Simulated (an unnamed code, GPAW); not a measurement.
# SrWO₄: rise of the in-plane dielectric function over the RPA from a bootstrap long-range kernel

SrWO₄ in its scheelite form is a crystal for Raman lasers, so its refractive index matters where it is transparent. The RPA leaves out the attraction between the excited electron and its hole. A kernel −α/q² puts some of it back, and I want to know by hand how far this lifts ε for a field in the xy plane, at zero frequency and below the absorption edge, and how close that comes to the full matrix calculation.

## The kernel on the head alone

I work in atomic units, where α is a pure number. The response without the long-range Coulomb term obeys

χ̄ = χ₀ + χ₀(v̄ + f_xc)χ̄, with ε = 1 − v₀χ̄₀₀ and v₀ = 4π/q².

Here v̄ is the Coulomb interaction without its long-range part; it produces the local fields. The kernel's 1/q² divergence sits in the element with zero reciprocal-lattice vector, the head, so I let it act there and nowhere else. The head then satisfies 1/χ̄ = 1/χ̄_RPA − f_xc exactly. Putting in χ̄ = −(ε − 1)q²/4π gives

1/(ε − 1) = 1/(ε_RPA − 1) − α/4π.

The bootstrap condition f_xc = ε⁻¹(0)/χ₀(0) fixes the strength:

α = 4π/[ε(0) x₀], with x₀ = ε₀ − 1.

ε₀ is the independent-particle constant, called ε_IP(0) in the data. With x = ε_RPA(0) − 1, eliminating α leaves a quadratic for the static constant:

x₀ε² − (x + x₀ + x x₀)ε + x = 0.

Dividing by x₀ε shows what controls the rise:

ε − ε_RPA = (x/x₀)(1 − 1/ε).

For large ε the rise tends to x/x₀, which is one unit only when local fields are negligible.

| quantity | symbol | value | unit | origin |
| --- | --- | --- | --- | --- |
| origin of the cell | cell | relaxed with the unnamed code (semilocal DFT) | – | structure |
| k-point mesh of the calculation | k | 6×6×6 | – | setting of the run |
| cutoff for local fields | E_LF | 60 | eV | setting of the run |
| Lorentzian broadening of the spectrum | η | 0.1 | eV | setting of the run |
| least direct gap on the mesh, scissors shift included | E_g^dir | 5.386 | eV | computed [1] |
| scissors shift in both calculations | Δ | 1 | eV | chosen condition |
| static RPA dielectric constant with local fields | ε_RPA(0) | 3.188 | – | computed [2] |
| photon energy below the edge | E_b | 3.778 | eV | chosen condition |
| RPA ε₁ there | ε_RPA(E_b) | 3.550 | – | computed [2] |
| static constant without local fields (independent particles) | ε_IP(0) | 3.870 | – | computed [2] |

[1] Computed: GPAW 26.7.0, DFT, LDA, plane-wave PAW (GPAW data sets), scalar-relativistic, ground state.

[2] Computed: GPAW 26.7.0, DFT, LDA, plane-wave PAW (GPAW data sets), scalar-relativistic, linear-response TDDFT, optical limit.

All the dielectric constants here are computed, with the gap opened by a chosen scissors shift.

## Zero frequency

The two susceptibilities are

x = 3.188 − 1 = 2.188

x₀ = 3.870 − 1 = 2.870

My first shortcut is to set ε₀ ≈ ε_RPA, which reduces the quadratic to (ε − 1)² = xε:

ε⁽¹⁾(0) = 1 + 2.188/2 + √(2.188²/4 + 2.188) = 3.934

I don't trust this for a tungstate. The charge sits unevenly, on compact WO₄ groups, and the local fields take 0.682 off the independent-particle constant. Replacing x₀ by the smaller x makes the kernel too strong, so I keep both. The linear coefficient is

b = 2.188 + 2.870 + 2.188 × 2.870 = 11.34

and the larger root is

ε(0) = [11.34 + √(11.34² − 4 × 2.188 × 2.870)]/(2 × 2.870) = 3.748

The other root lies between zero and one, where the static dielectric constant of a crystal in equilibrium can't be. The strength and the rise follow:

α = 4π/(3.748 × 2.870) = 1.17

δε = 3.748 − 3.188 = 0.560

That is 18 % of the RPA constant. The rise is also steadier than ε itself. If a wrong gap shifted x and x₀ together by a tenth, ε would move by about 0.2, but the rise by only about 0.01, because the ratio x/x₀ would stay put.

## Below the edge

At 3.778 eV I keep the static α and put in the RPA value for that energy. I use only the real part: the edge is 1.608 eV away, many times the broadening of 0.1 eV, and a small imaginary part enters the real part only through its square.

ε(E_b) = 1 + (3.550 − 1)/[1 − 1.17 × (3.550 − 1)/4π] = 4.344

The rise is now 0.794, or 22 %. It is larger than at zero frequency mainly because the rise goes as the square of ε_RPA − 1, which grows towards the edge; the shrinking denominator adds a little. The refractive index is

n(E_b) = √4.344 = 2.084

which is roughly a tenth above the RPA index.

If the denominator reached zero below the edge, there would be a bound exciton. That requires

ε_c = 1 + 4π/1.17 = 11.7

The RPA value at E_b would have to grow more than threefold before the edge, and at a three-dimensional band edge it stays finite, so a weak kernel need not bind anything. I wouldn't read this as a verdict on excitons in SrWO₄. The blue luminescence of scheelite tungstates is commonly ascribed to excitons localised on the WO₄ groups, with the lattice relaxed around them. A single static α in a rigid lattice describes neither that relaxation nor a series of bound states. I use it for the transparent range only.

| step | symbol | value | unit |
| --- | --- | --- | --- |
| static RPA susceptibility | x | 2.188 | – |
| independent-particle susceptibility | x_0 | 2.870 | – |
| static constant, bootstrap with ε₀ ≈ ε_RPA | ε^(1)(0) | 3.934 | – |
| linear coefficient of the quadratic | b | 11.34 | – |
| static constant, bootstrap with ε₀ kept | ε(0) | 3.748 | – |
| strength of the kernel | α | 1.17 | – |
| rise over the RPA | δε | 0.560 | – |
| ε₁ at the chosen energy with the kernel | ε(E_b) | 4.344 | – |
| refractive index there | n(E_b) | 2.084 | – |
| RPA ε₁ needed for a bound exciton | ε_c | 11.7 | – |

## Against the full matrix solution

| quantity | by hand | reference | unit | hand value less reference |
| --- | --- | --- | --- | --- |
| static constant, against the full matrix solution with the kernel on all reciprocal-lattice vectors | 3.748 | 3.782 (a) | – | −0.034 (−0.9 %) |
| static constant with ε₀ ≈ ε_RPA, same reference | 3.934 | 3.782 (a) | – | +0.15 (+4.0 %) |
| rise over the RPA | 0.560 | 0.594 (a) | – | −0.034 (−5.7 %) |
| ε₁ below the edge | 4.344 | 4.391 (a) | – | −0.047 (−1.1 %) |

(a) Full calculation, as in [2].

The reference is a computed one, with the kernel on all reciprocal-lattice vectors and the same level of theory beneath it. It therefore tests my closed form, not the LDA bands or the kernel's physics. Since ε_RPA is an input to my estimate, the rise is the sharper test: I get 0.560 against 0.594 at zero frequency, and about 0.79 against 0.84 at 3.778 eV. Both are too low by about 6 %.

The sign is what I'd expect from keeping the head alone. On the finite reciprocal-lattice vectors the attractive kernel cancels part of the Coulomb repulsion, weakens the local fields and so raises ε. Both results start from the same independent-particle response, so at zero frequency the kernel's elements beyond the head are all that separates them. Together they add 0.034 to ε, little beside the 0.560 that the head gives.

The shortcut ε₀ ≈ ε_RPA errs the other way and by more, +0.15. In SrWO₄, the choice of constant in the kernel's denominator matters more than the kernel's action beyond the head.

Wall times in the study that this comes from, which may hold more runs than are used here (LDA, SrWO4, 12 atoms, k-mesh 6×6×6), all on 1 thread of Intel Xeon Platinum 8375C at 2.90GHz (Ice Lake), shared host:

| program | run | cutoff | local-field cutoff | runs | wall time |
| --- | --- | --- | --- | --- | --- |
| unnamed code | cell relaxation | 420 eV | – | 1 | 2 min |

Each time is that of one step. Some steps read the files of earlier runs, which need not all be listed here.

[Starting structures of one or more of these runs were taken from the Materials Project.]
